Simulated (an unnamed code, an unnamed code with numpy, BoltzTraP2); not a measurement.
# Be2C: Seebeck coefficient, 900 K against p-type doping, fitted and tested on a withheld row

The database entry behind the starting cell differs from later determinations by our own check (0.1 to 0.3 % short, probably kX units), so it need not match the best structure at ambient conditions.

System: Be2C, 2 Be and 1 C in the cell, space group Fm-3m. Cell as run: a = 3.062, b = 3.062, c = 3.062 Å, angles 60.0, 60.0, 60.0°, 3 atoms. From the study “Be2C: band edges, effective masses and transport”.

Method: DFT LDA, scalar-relativistic, plane waves, PAW (unnamed code). Settings shared by all rows: cutoff 420 eV, Gaussian occupations. Semilocal functionals usually give gaps that are too small, and light masses that are too light along with them. The cell is held at the given size, where this functional leaves a pressure of -8.7 GPa; gaps, masses and elastic constants belong to that cell. Without spin–orbit coupling the valence top is threefold; the coupling would split off one band and change the heavy-hole masses.

Boltzmann transport in rigid bands with a constant relaxation time, without phonon drag. Mean of the diagonal.

Computed values, one withheld:

```
p-type doping (cm⁻³)  Seebeck coefficient, 900 K (μV/K)
            1.000e17                              432.3
            1.000e18                              672.9
            3.000e18                              587.2
            1.000e19                                  ?
            3.000e19                              390.6
            1.000e20                              288.6
            3.000e20                              198.9
            1.000e21                              113.0
```

Q: What Seebeck coefficient, 900 K should the row at p-type doping = 1.000e19 cm⁻³ hold? Fit a suitable law to the other rows.

**Law.** For a non-degenerate semiconductor the Seebeck coefficient moves by (k/e) ln 10 = 198 μV/K for each decade of carriers, a straight line in log10 n. Only rows with |S| over 200 μV/K (a picked bound, near the onset of degeneracy) and past any maximum of |S| are used. In symbols, S = c0 + c1 log10 n, with Seebeck coefficient, 900 K in μV/K.

**Fit.** Least squares on 3 rows: the means are 19.318 for log10 n and 422.133 for the value; the sums about the means are Sxx = 1.19769 and Sxy = -234.905. So c1 = Sxy/Sxx = -196.132 and c0 = 422.133 − c1 × 19.318 = 4211.01.

```
p-type doping (cm⁻³)  log10 n  computed     fit  computed − fit
            3.000e18   18.477     587.2  587.08            0.12
            3.000e19   19.477     390.6  390.95           -0.35
            1.000e20       20     288.6  288.37            0.23
```

The slope is -196 μV/K a decade, 99 % of the non-degenerate 198.

**Prediction.** At p-type doping = 1.000e19 cm⁻³, log10 n = 19, so the law predicts 484.50 μV/K. The computed value is 484.7 μV/K, 0.20 above the prediction (under 0.1 % of it). The row lies between fitted rows, so this is an interpolation.

Measured cost of this study's runs, whether or not they are used above (unnamed code, LDA, Be2C, 3 atoms, cutoff 420 eV), all on 2 threads of Arm Neoverse V2, shared host:

| run | k-mesh | dense mesh | wall time |
| --- | --- | --- | --- |
| SCF | 8×8×8 | – | 0.32 s |
| SCF | 12×12×12 | – | 0.64 s |
| SCF, dense-mesh levels and bands, from a saved state | 12×12×12 | 22×22×22 | 2 s |
| SCF and states at listed k-points, from a saved state | 12×12×12 | – | 0.99 s |

[Launcher and loader lines and one remark on files are left out of these logs.]

[Logs are printed without paths, hosts, clocks, repeated set-up lines and the standing remarks that a program may print on its own settings, such as how far it seeks lower states.]

[Hosts, paths, dates, database ids (printed as entryN), source tags and the programs' standing remarks are cut or masked in the printed files.]
